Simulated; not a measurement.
## CrTe4Au: which magnetic order is lowest

Aim: find out whether CrTe4Au carries moments, and which collinear order costs least.

Main program and level: unnamed code; PBE with U = 3.5 eV on Cr d; plane-wave spin-polarised DFT, collinear, default PAW files, self-consistent single point.

**1. Set-up**

The structure is monoclinic, space group P2/m (No. 10). The conventional cell has a = 5.608 Å, b = 4.042 Å, c = 7.573 Å, α = 90.00°, β = 91.10°, γ = 90.00°. Nearest to Cr lie 6 Te at 2.75 to 2.77 Å. Nearest to Te lie 2 Au at 2.69 Å and 1 Cr at 2.75 Å. Nearest to Te lie 2 Cr at 2.77 Å and 1 Te at 2.85 Å and 1 Au at 3.32 Å. Au has 6 Te at 2.69 to 3.32 Å nearest. Farther neighbours and most contacts between anions are not listed.

**2. Run 1 (ferro +)**

A self-consistent run from these starting moments shows which magnetic state they lead to.

All moments start parallel, the simplest order.

Input file input.yaml:

```yaml
crystal:
  lattice:
    - [5.6078991734, 0.0, 0.0]
    - [0.0, 4.04164281, 0.0]
    - [-0.1448778543, 0.0, 7.5716833563]
  atoms:
    - { symbol: Cr, position: [0.0, 0.5, 0.5], spin: 3.0 }
    - { symbol: Te, position: [0.78514469, 0.5, 0.16999537] }
    - { symbol: Te, position: [0.70268527, 0.0, 0.61605974] }
    - { symbol: Te, position: [0.21485531, 0.5, 0.83000463] }
    - { symbol: Te, position: [0.29731473, 0.0, 0.38394026] }
    - { symbol: Au, position: [0.0, 0.0, 0.0] }
magnetization:
  spin_polarized: true
kpoints:
  mp_grid: { grid: [6, 8, 4] }
hamiltonian:
  xc: pbe
  hubbard: { sites: [{ species: Cr, l: d, u_eff: 3.5 }] }
scf:
  occupations: { method: fermi_dirac, width: 0.05 }
checkpoint:
  write: ground.run
  compress: false
  write_wavefunctions: false
  write_every: 100000
```

Started as:

```bash
> dft run input.yaml --threads 4 --pin off --max-ram 8192MiB --backend cpu --events-out ev --progress --plain --runs-dir out
```

Numbers of over 12 decimals in the logs are rounded to 6 here.

The log of the run:

```text
Cr: projections on atomic orbitals take those of the free atom [Ne] 3s2 3p6 3d5 4s1, of charge +0.00 (hamiltonian.pseudopotentials.projection_atoms); the dataset's partial waves leave at most 7.0e-7 of an orbital's norm unspanned inside its sphere
Te: projections on atomic orbitals take those of the free atom [Kr] 4d10 5s2 5p4, of charge +0.00 (hamiltonian.pseudopotentials.projection_atoms); the dataset's partial waves leave at most 7.8e-6 of an orbital's norm unspanned inside its sphere
Au: projections on atomic orbitals take those of the free atom [Kr 4d10 4f14] 5s2 5p6 5d10 6s1, of charge +0.00 (hamiltonian.pseudopotentials.projection_atoms); the dataset's partial waves leave at most 9.9e-5 of an orbital's norm unspanned inside its sphere
Engine: dft, aarch64-unknown-linux-gnu
Pseudopotentials: kind: paw
Pseudopotential: Cr, paw, valence charge 14, recommended cutoff 420 eV (normal), Cr.paw
Pseudopotential: Te, paw, valence charge 16, recommended cutoff 420 eV (normal), Te.paw
Pseudopotential: Au, paw, valence charge 19, recommended cutoff 420 eV (normal), Au.paw
Functional definition: PBE
  parameter kappa = 0.804
  parameter beta = 0.066725
  exchange = pbe_x(kappa = kappa, mu = beta*pi^2/3)
  correlation = pbe_c(beta = beta)
Crystal: 6 atoms, lattice volume = 171.613 Å³
Basis set: ecut = 420 eV, 3389 PW (Γ)
Bands: 60, of which v1, the nominal top of the filled ones, is band 49 counted from 1 (48 counted from 0)
Symmetry: 4 space group operations
Space group: P2/m (ITA 10), of the structure as read, at distance tolerance 5.6e-5 Å
Magnetic group: BNS 10.42 (UNI 49), of the structure as read, at distance tolerance 5.6e-5 Å
k-points: 70 of 192
Non-local potential: Cr, projectors of the file, l = 0: 3, l = 1: 2, l = 2: 3, l = 3: 1
Non-local potential: Te, projectors of the file, l = 0: 2, l = 1: 2, l = 2: 2, l = 3: 2
Non-local potential: Au, projectors of the file, l = 0: 3, l = 1: 2, l = 2: 2, l = 3: 1
PAW form: soft (Blöchl's): semilocal exchange-correlation on the pseudo side does not see the compensation charge
PAW one-centre angular grid: Cr, 590 points (default); XC on 64 Gauss nodes
PAW one-centre angular grid: Te, 590 points (default); XC on 64 Gauss nodes
PAW one-centre angular grid: Au, 590 points (default); XC on 64 Gauss nodes
Initial density: superposition of atomic densities (chi_scale 0.1, normalization cell, long waves kept (reshape's long-wave potential 0.33 eV rms))
Starting moments: Σ|m| = 3 μB on 1 of 6 sites
Initial wavefunctions: pseudopotential atomic-orbital guess
Functional: x = pbe(κ = 0.804, μ = 0.219515), c = pbe(β = 0.066725)
SCF iter   1: F=—  HF=-44461.844916 eV  |F-HF|=—  |Δ(HF+E_count)|=         —  Δρ=1.70e-1 (↑1.34e-1 ↓1.70e-1)  dr2=4.60e2  dr2_m=1.86e0  M=1.595 μB ∫|m|=2.158 μB  β_m=0.30  ethr=3.10e-3  ⟨swp⟩=7.2  Hψ=32963  notcnv=0  defer=29
preconditioner: auto → Kerker (q_TF=auto, 2.481 Å⁻¹)  [metal: Δε(μ)=0.000 eV  Ē_g=7.884 eV  σ=0.050 eV  W_gap=0.00  n_scr=42 (ndim 8)  ℏωp=18.1 eV  f_vac=0.039  D(μ)=8.31/eV (n_scr^D=76)]
spin=Collinear: Kerker preconditioning applied to the charge; magnetization (m = ρ↑ − ρ↓) channel mixes plain (no charge-response kernel on spin).
SCF iter   2: F=—  HF=-44450.319822 eV  |F-HF|=—  |Δ(HF+E_count)|=    1.15e1  Δρ=1.14e-1 (↑1.14e-1 ↓5.10e-2)  dr2=5.12e1  dr2_m=1.85e0  M=1.606 μB ∫|m|=2.185 μB  β_m=0.30  ethr=3.10e-3  ⟨swp⟩=4.6  Hψ=22468  notcnv=0  defer=341
SCF iter   3: F=—  HF=-44445.520287 eV  |F-HF|=—  |Δ(HF+E_count)|=    4.80e0  Δρ=3.29e-2 (↑2.19e-2 ↓3.29e-2)  dr2=4.09e0  dr2_m=6.94e-1  M=3.018 μB ∫|m|=3.825 μB  β_m=1.00  ethr=3.10e-3  ⟨swp⟩=3.7  Hψ=18914  notcnv=0  defer=452
SCF iter   4: F=—  HF=-44445.748019 eV  |F-HF|=—  |Δ(HF+E_count)|=   2.28e-1  Δρ=1.36e-2 (↑1.36e-2 ↓1.25e-2)  dr2=2.86e0  dr2_m=1.03e-1  M=3.111 μB ∫|m|=4.323 μB  β_m=1.00  ethr=3.10e-3  ⟨swp⟩=2.1  Hψ=13217  notcnv=0  defer=447
SCF iter   5: F=—  HF=-44445.622677 eV  |F-HF|=—  |Δ(HF+E_count)|=   1.25e-1  Δρ=7.09e-3 (↑7.09e-3 ↓5.05e-3)  dr2=8.34e-1  dr2_m=1.32e-2  M=3.086 μB ∫|m|=4.506 μB  β_m=0.30  ethr=2.94e-3  ⟨swp⟩=2.8  Hψ=17037  notcnv=0  defer=457
Mixer restart at iter 5: flushing history
spin-set hold released at iteration 5 (site moments contracting): the magnetisation degrees of freedom join the quasi-Newton model from the next iteration; the mixer history was flushed
SCF iter   6: F=—  HF=-44445.765750 eV  |F-HF|=—  |Δ(HF+E_count)|=   1.43e-1  Δρ=3.84e-3 (↑3.84e-3 ↓3.65e-3)  dr2=4.43e-1  dr2_m=5.28e-3  M=3.078 μB ∫|m|=4.527 μB  β_m=0.58  ethr=8.60e-4  ⟨swp⟩=2.2  Hψ=9757  notcnv=0  defer=453
SCF iter   7: F=—  HF=-44445.933401 eV  |F-HF|=—  |Δ(HF+E_count)|=   1.68e-1  Δρ=7.41e-3 (↑7.41e-3 ↓1.48e-3)  dr2=2.92e-1  dr2_m=2.11e-2  M=3.102 μB ∫|m|=4.692 μB  β_m=0.52  ethr=4.56e-4  ⟨swp⟩=2.8  Hψ=10674  notcnv=0  defer=457
SCF iter   8: F=—  HF=-44445.911821 eV  |F-HF|=—  |Δ(HF+E_count)|=   2.16e-2  Δρ=1.40e-3 (↑1.28e-3 ↓1.40e-3)  dr2=6.89e-2  dr2_m=8.45e-4  M=3.082 μB ∫|m|=4.683 μB  β_m=0.67  ethr=3.01e-4  ⟨swp⟩=2.7  Hψ=10949  notcnv=0  defer=445
SCF iter   9: F=—  HF=-44445.904598 eV  |F-HF|=—  |Δ(HF+E_count)|=   7.22e-3  Δρ=7.31e-4 (↑7.31e-4 ↓6.45e-4)  dr2=2.23e-2  dr2_m=9.35e-5  M=3.081 μB ∫|m|=4.713 μB  β_m=0.83  ethr=7.10e-5  ⟨swp⟩=2.0  Hψ=9343  notcnv=0  defer=445
[...]
SCF 1 converged in 18 iterations: F = -44445.903585 eV  dr2 = 1.28e-9
  greatest PAW one-centre occupation: 1.000 electrons in one spin orbital (limit 2), on the Au atom at site 5 (counted from 0), in its partial waves of l = 0
Symmetry: 2 space group operations
k-points: 100 of 192
Initial density: read from a saved state, or passed on in memory by an earlier SCF of this step, an earlier step, the calling program or the single point that the run made first
Starting moments: Σ|m| = 3 μB on 1 of 6 sites; this step starts from the density that it was given
[...]
preconditioner: auto → Kerker (q_TF=auto, 2.481 Å⁻¹)  [metal: Δε(μ)=0.015 eV  Ē_g=8.738 eV  σ=0.050 eV  W_gap=0.08  n_scr=42 (ndim 8)  ℏωp=18.1 eV  f_vac=0.052  D(μ)=1.15/eV (n_scr^D=2)]
spin=Collinear: Kerker preconditioning applied to the charge; magnetization (m = ρ↑ − ρ↓) channel mixes plain (no charge-response kernel on spin).
[...]
SCF iter   8: F=-44445.903585 eV  HF=-44445.903585 eV  |F-HF|=2.69e-8  |Δ(HF+E_count)|=   4.85e-8  Δρ=1.64e-6 (↑1.64e-6 ↓1.12e-6)  dr2=3.09e-8  dr2_m=8.09e-10  M=3.079 μB ∫|m|=4.713 μB  ethr=1.03e-10  ⟨swp⟩=2.0  Hψ=28125  notcnv=0
SCF iter   9: F=-44445.903585 eV  HF=-44445.903585 eV  |F-HF|=2.72e-8  |Δ(HF+E_count)|=  2.18e-11  Δρ=1.64e-6 (↑1.64e-6 ↓1.12e-6)  dr2=3.13e-8  dr2_m=8.09e-10  M=3.079 μB ∫|m|=4.713 μB  ethr=3.18e-11  ⟨swp⟩=1.0  Hψ=32995  notcnv=0
SCF 2 converged in 9 iterations: F = -44445.903585 eV  dr2 = 3.13e-8
SCF iter   1: F=—  HF=-44445.367241 eV  |F-HF|=—  |Δ(HF+E_count)|=         —  Δρ=1.39e-2 (↑1.39e-2 ↓1.66e-4)  dr2=3.62e-1  dr2_m=7.62e-2  M=3.113 μB ∫|m|=4.332 μB  ethr=1.03e-6  ⟨swp⟩=1.3  Hψ=61575  notcnv=0
preconditioner: auto → Kerker (q_TF=auto, 2.481 Å⁻¹)  [metal: Δε(μ)=0.018 eV  Ē_g=8.738 eV  σ=0.050 eV  W_gap=0.09  n_scr=42 (ndim 8)  ℏωp=18.1 eV  f_vac=0.052  D(μ)=1.19/eV (n_scr^D=4)]
spin=Collinear: Kerker preconditioning applied to the charge; magnetization (m = ρ↑ − ρ↓) channel mixes plain (no charge-response kernel on spin).
SCF iter   2: F=—  HF=-44445.914061 eV  |F-HF|=—  |Δ(HF+E_count)|=         —  Δρ=6.01e-3 (↑6.01e-3 ↓7.43e-4)  dr2=1.29e-1  dr2_m=1.33e-2  M=3.064 μB ∫|m|=4.744 μB  ethr=1.03e-6  ⟨swp⟩=1.3  Hψ=35685  notcnv=0
SCF iter   3: F=—  HF=-44445.904425 eV  |F-HF|=—  |Δ(HF+E_count)|=   9.64e-3  Δρ=1.37e-3 (↑1.37e-3 ↓5.62e-4)  dr2=7.13e-3  dr2_m=8.92e-4  M=3.076 μB ∫|m|=4.743 μB  ethr=1.03e-6  ⟨swp⟩=1.1  Hψ=27006  notcnv=0
SCF iter   4: F=—  HF=-44445.903621 eV  |F-HF|=—  |Δ(HF+E_count)|=   8.03e-4  Δρ=3.69e-4 (↑3.69e-4 ↓7.01e-5)  dr2=3.26e-4  dr2_m=4.49e-5  M=3.078 μB ∫|m|=4.715 μB  ethr=1.03e-6  ⟨swp⟩=1.0  Hψ=24408  notcnv=0
SCF iter   5: F=—  HF=-44445.903584 eV  |F-HF|=—  |Δ(HF+E_count)|=   3.70e-5  Δρ=2.86e-5 (↑2.51e-5 ↓2.86e-5)  dr2=4.62e-6  dr2_m=3.12e-7  M=3.079 μB ∫|m|=4.715 μB  ethr=3.36e-7  ⟨swp⟩=1.0  Hψ=17637  notcnv=0
SCF iter   6: F=—  HF=-44445.903585 eV  |F-HF|=—  |Δ(HF+E_count)|=   1.26e-7  Δρ=3.08e-6 (↑3.08e-6 ↓1.79e-6)  dr2=4.57e-8  dr2_m=4.26e-9  M=3.079 μB ∫|m|=4.713 μB  ethr=1.03e-10  ⟨swp⟩=2.9  Hψ=22809  notcnv=0
SCF iter   7: F=-44445.903585 eV  HF=-44445.903585 eV  |F-HF|=5.31e-10  |Δ(HF+E_count)|=   2.23e-9  Δρ=2.46e-7 (↑2.46e-7 ↓2.21e-7)  dr2=5.83e-10  dr2_m=1.25e-11  M=3.079 μB ∫|m|=4.713 μB  ethr=4.71e-11  ⟨swp⟩=1.0  Hψ=18273  notcnv=0
SCF iter   8: F=-44445.903585 eV  HF=-44445.903585 eV  |F-HF|=5.53e-10  |Δ(HF+E_count)|=  2.91e-11  Δρ=2.54e-7 (↑2.54e-7 ↓2.26e-7)  dr2=6.22e-10  dr2_m=1.35e-11  M=3.079 μB ∫|m|=4.713 μB  ethr=1.00e-12  ⟨swp⟩=1.7  Hψ=26496  notcnv=0
SCF 3 converged in 8 iterations: F = -44445.903585 eV  dr2 = 6.22e-10
an SCF from another whole filling of 1 corrected shell (1 electron), with 2 of the crystal's symmetry operations given up (100 k-points in place of 70), reached no lower state that the run goes on to. This is no proof of a minimum. Whole fillings of corrected shells: 2 of 2 tried, 0 with no close
SCF converged after 18 iterations
an eigenvalue changed by more than its tolerance at an iteration that met the thresholds in force, so the SCF went on 1 time: the last check found none over its tolerance
Magnetization: 3.0790 μB (50.0395 up, 46.9605 down)
Absolute magnetization: 4.7212 μB (∫|ρ↑−ρ↓|, with the PAW one-centre terms)
Spin contamination: 0.5580 ħ² per cell (⟨S²⟩ above its minimum at these occupations)
Per-site moments (μB) at R_I (Å): [(3.506282, 1.135858), (-0.075946, 1.110858), (-0.158429, 1.144063), (-0.075946, 1.110858), (-0.158429, 1.144063), (0.00233558, 1.110858)]
Free energy (F): -44445.903585 eV
Harris-Foulkes:  -44445.903585 eV  (|F-HF|=9.46e-11)
Internal energy: -44445.893897 eV  (E = F + TS)
E sigma→0 (E₀):  -44445.898741 eV
Entropy (-TS):   -0.009688 eV (-1.615 meV/atom)
Fermi energy:    10.009541 eV
--- Per-component energies (eV) ---
  E_band       = -1660.356764
  E_kinetic    = 1667.977409
  E_local      = -9912.018443  (includes V_loc(G=0)·N_el)
  E_nonlocal   = -1084.012751
  E_hartree    = 5333.624352
  E_xc         = -863.221528
  E_vxc        = -867.631303  (∫ρ·V_xc dr)
  E_hubbard    = 1.549348  (on-site DFT+U / exact-exchange correction)
  E_vhub       = -5.415901  (the Hubbard potential's part of the band-sum identity)
  E_paw        = -29555.043977  (= ΣΔE_a)
  E_vpaw       = -2126.505782  (= ΣTr[D̂ρ^β])
  E_aug_tail   = 0.001132  (compensation charges beyond the density's cutoff)
  E_ewald      = -10034.749439
  E_smearing   = -0.009688  (= −TS)
  E_closure    = -0.000000  (closes the sum)
  Σ components = -44445.903585   (vs F -44445.903585, Δ=0.00e0)
Occupation matrices written to <dir>
```

The job ended after 8.9 min (4 threads of Arm Neoverse V1, shared host; peak memory 4.8 GiB; 35 min of CPU time).

In the SCF lines HF is the Harris–Foulkes energy and dr2 the Hartree energy of the density residual, in eV; the loop may stop once dr2 is under the threshold and the program's other checks hold. Hψ counts applications of the Hamiltonian.

Site moment by atom:

| atom | site moment (μB) |
| --- | --- |
| Cr1 | 3.51 |
| Te2 | -0.08 |
| Te3 | -0.16 |
| Te4 | -0.08 |
| Te5 | -0.16 |
| Au6 | 0.00 |

The run ends ferromagnetic, with moments up to 3.51 μB.

**3. Order 2, typed as antiferro q=(0,1/2,0) +−**

Wavevectors q are in fractions of the reciprocal vectors of the first cell as typed.

Opposed moments come next; the k mesh has the same density, so that energies compare.

The shells start from the occupation matrices of the lowest run so far, in the hope that the orders share one orbital state.

The cell is doubled to 12 atoms to hold this order.

Input file input.yaml:

```yaml
crystal:
  lattice:
    - [5.6078991734, 0.0, 0.0]
    - [0.0, 8.08328562, 0.0]
    - [-0.1448778543, 0.0, 7.5716833563]
  atoms:
    - { symbol: Cr, position: [0.0, 0.25, 0.5], spin: 3.0 }
    - { symbol: Cr, position: [0.0, 0.75, 0.5], spin: -3.0 }
    - { symbol: Te, position: [0.78514469, 0.25, 0.16999537] }
    - { symbol: Te, position: [0.78514469, 0.75, 0.16999537] }
    - { symbol: Te, position: [0.70268527, 0.0, 0.61605974] }
    - { symbol: Te, position: [0.70268527, 0.5, 0.61605974] }
    - { symbol: Te, position: [0.21485531, 0.25, 0.83000463] }
    - { symbol: Te, position: [0.21485531, 0.75, 0.83000463] }
    - { symbol: Te, position: [0.29731473, 0.0, 0.38394026] }
    - { symbol: Te, position: [0.29731473, 0.5, 0.38394026] }
    - { symbol: Au, position: [0.0, 0.0, 0.0] }
    - { symbol: Au, position: [0.0, 0.5, 0.0] }
magnetization:
  spin_polarized: true
kpoints:
  mp_grid: { grid: [6, 4, 4] }
hamiltonian:
  xc: pbe
  hubbard:
    occupation_matrices:
      a0_more:
        matrix:
          - [0.8191, 0.1404, 0.0, -0.0229, 0.0]
          - [0.1404, 0.8658, 0.0, 0.0244, 0.0]
          - [0.0, 0.0, 0.9416, 0.0, -0.0931]
          - [-0.0229, 0.0244, 0.0, 0.9805, 0.0]
          - [0.0, 0.0, -0.0931, 0.0, 0.7539]
      a0_less:
        matrix:
          - [0.1363, -0.0803, 0.0, 0.0202, 0.0]
          - [-0.0803, 0.1002, 0.0, -0.0074, 0.0]
          - [0.0, 0.0, 0.0554, 0.0, 0.0596]
          - [0.0202, -0.0074, 0.0, 0.0391, 0.0]
          - [0.0, 0.0, 0.0596, 0.0, 0.1736]
    sites:
      - { site: 0, l: d, u_eff: 3.5, starting_ns: [{ spin: up, occupation_matrix: a0_more }, { spin: down, occupation_matrix: a0_less }] }
      - { site: 1, l: d, u_eff: 3.5, starting_ns: [{ spin: up, occupation_matrix: a0_less }, { spin: down, occupation_matrix: a0_more }] }
scf:
  occupations: { method: fermi_dirac, width: 0.05 }
  lower_state_search: "off"
checkpoint:
  write: ground.run
  compress: false
  write_wavefunctions: false
  write_every: 100000
```

The log of the run:

```text
[...]
Crystal: 12 atoms, lattice volume = 343.226 Å³
Basis set: ecut = 420 eV, 6751 PW (Γ)
Bands: 120, of which v1, the nominal top of the filled ones, is band 97 counted from 1 (96 counted from 0)
Symmetry: 4 space group operations
[...]
k-points: 42 of 96
[...]
Starting moments: Σ|m| = 6 μB on 2 of 12 sites
Starting magnetic order: antiferromagnet; a translation exchanges its spin sublattices: spin-degenerate at every k-point
[...]
SCF iter   1: F=—  HF=-88921.222396 eV  |F-HF|=—  |Δ(HF+E_count)|=         —  Δρ=1.40e-1 (↑1.40e-1 ↓1.40e-1)  dr2=7.93e2  dr2_m=1.81e0  M=0.000 μB ∫|m|=4.510 μB  β_m=0.30  ethr=3.10e-3  ⟨swp⟩=6.6  Hψ=19296  notcnv=0  defer=142
[...]
SCF iter  16: F=—  HF=-88891.817401 eV  |F-HF|=—  |Δ(HF+E_count)|=   4.57e-4  Δρ=5.61e-5 (↑5.61e-5 ↓5.61e-5)  dr2=7.82e-6  dr2_m=6.90e-6  M=0.000 μB ∫|m|=9.220 μB  β_m=0.30  ethr=1.30e-8  ⟨swp⟩=2.0  Hψ=8807  notcnv=0  defer=461
[...]
spin-set hold released at iteration 16 (site moments' squared step at or under half its running peak, from the soft ceiling on): the magnetisation degrees of freedom join the quasi-Newton model from the next iteration; the mixer history was flushed
SCF iter  17: F=—  HF=-88891.817773 eV  |F-HF|=—  |Δ(HF+E_count)|=   3.72e-4  Δρ=1.06e-4 (↑1.06e-4 ↓1.06e-4)  dr2=1.85e-5  dr2_m=3.27e-5  M=0.000 μB ∫|m|=9.227 μB  β_m=0.65  ethr=4.03e-9  ⟨swp⟩=2.0  Hψ=8655  notcnv=0  defer=461
[...]
SCF iter  22: F=-88891.818375 eV  HF=-88891.818375 eV  |F-HF|=1.12e-9  |Δ(HF+E_count)|=   9.37e-8  Δρ=1.36e-6 (↑1.36e-6 ↓1.36e-6)  dr2=1.75e-8  dr2_m=2.79e-9  M=0.000 μB ∫|m|=9.258 μB  ethr=3.94e-11  ⟨swp⟩=1.0  Hψ=13892  notcnv=0
SCF 1 converged in 22 iterations: F = -88891.818375 eV  dr2 = 1.75e-8
[...]
SCF converged after 22 iterations
[...]
Magnetization: 0.0000 μB (97.0000 up, 97.0000 down)
Absolute magnetization: 9.2857 μB (∫|ρ↑−ρ↓|, with the PAW one-centre terms)
[...]
Per-site moments (μB) at R_I (Å): [(3.512097, 1.135858), (-3.512097, 1.135858), (-0.104265, 1.110858), (0.104265, 1.110858), (-5.95991836976133e-17, 1.144063), (1.6577277840246972e-16, 1.144063), (-0.104265, 1.110858), (0.104265, 1.110858), (8.35748946384546e-16, 1.144063), (-7.199842123294719e-16, 1.144063), (-2.1550263204224166e-16, 1.110858), (2.2046127360250394e-16, 1.110858)]
Free energy (F): -88891.818375 eV
[...]
Internal energy: -88891.802453 eV  (E = F + TS)
E sigma→0 (E₀):  -88891.810414 eV
Entropy (-TS):   -0.015922 eV (-1.327 meV/atom)
Fermi energy:    10.070307 eV
[...]
--- Specified on-site occupations, and those of the state reported ---
  electrons in the specified blocks: 9.7310 specified, 9.7208 found
  site 1 (l=d) ↑: largest change of an orbital's occupation 0.0114; electrons 0.5046 specified, 0.4975 found; spectral distance 0.0118
  site 0 (l=d) ↓: largest change of an orbital's occupation 0.0114; electrons 0.5046 specified, 0.4975 found; spectral distance 0.0118
[...]
Occupation matrices written to <dir>
```

Elapsed: 74 s, on 4 threads; peak memory 3.1 GiB; 4.9 min of CPU time.

Site moment by atom:

| atom | site moment (μB) |
| --- | --- |
| Cr1 | 3.51 |
| Cr2 | -3.51 |
| Te3 | -0.10 |
| Te4 | 0.10 |
| Te5 | 0.00 |
| Te6 | 0.00 |
| Te7 | -0.10 |
| Te8 | 0.10 |
| Te9 | 0.00 |
| Te10 | 0.00 |
| Au11 | 0.00 |
| Au12 | 0.00 |

The run ends antiferromagnetic, with moments up to 3.51 μB, 0.934 meV an atom below the first run in free energy.

(Part 1 of 2 ends here.)

[Logs and program files are shortened in this print: banners, set-up blocks, solver, clock and traceback lines can be left out without a mark of their own.]

[Logs are printed without paths, hosts, clocks, repeated set-up lines and the standing remarks that a program may print on its own settings, such as how far it seeks lower states.]

[Hosts, paths, dates, database ids (printed as entryN), source tags and the programs' standing remarks are cut or masked in the printed files.]

[Where a cell is said to come from a database of computed structures, the database is the Materials Project.]
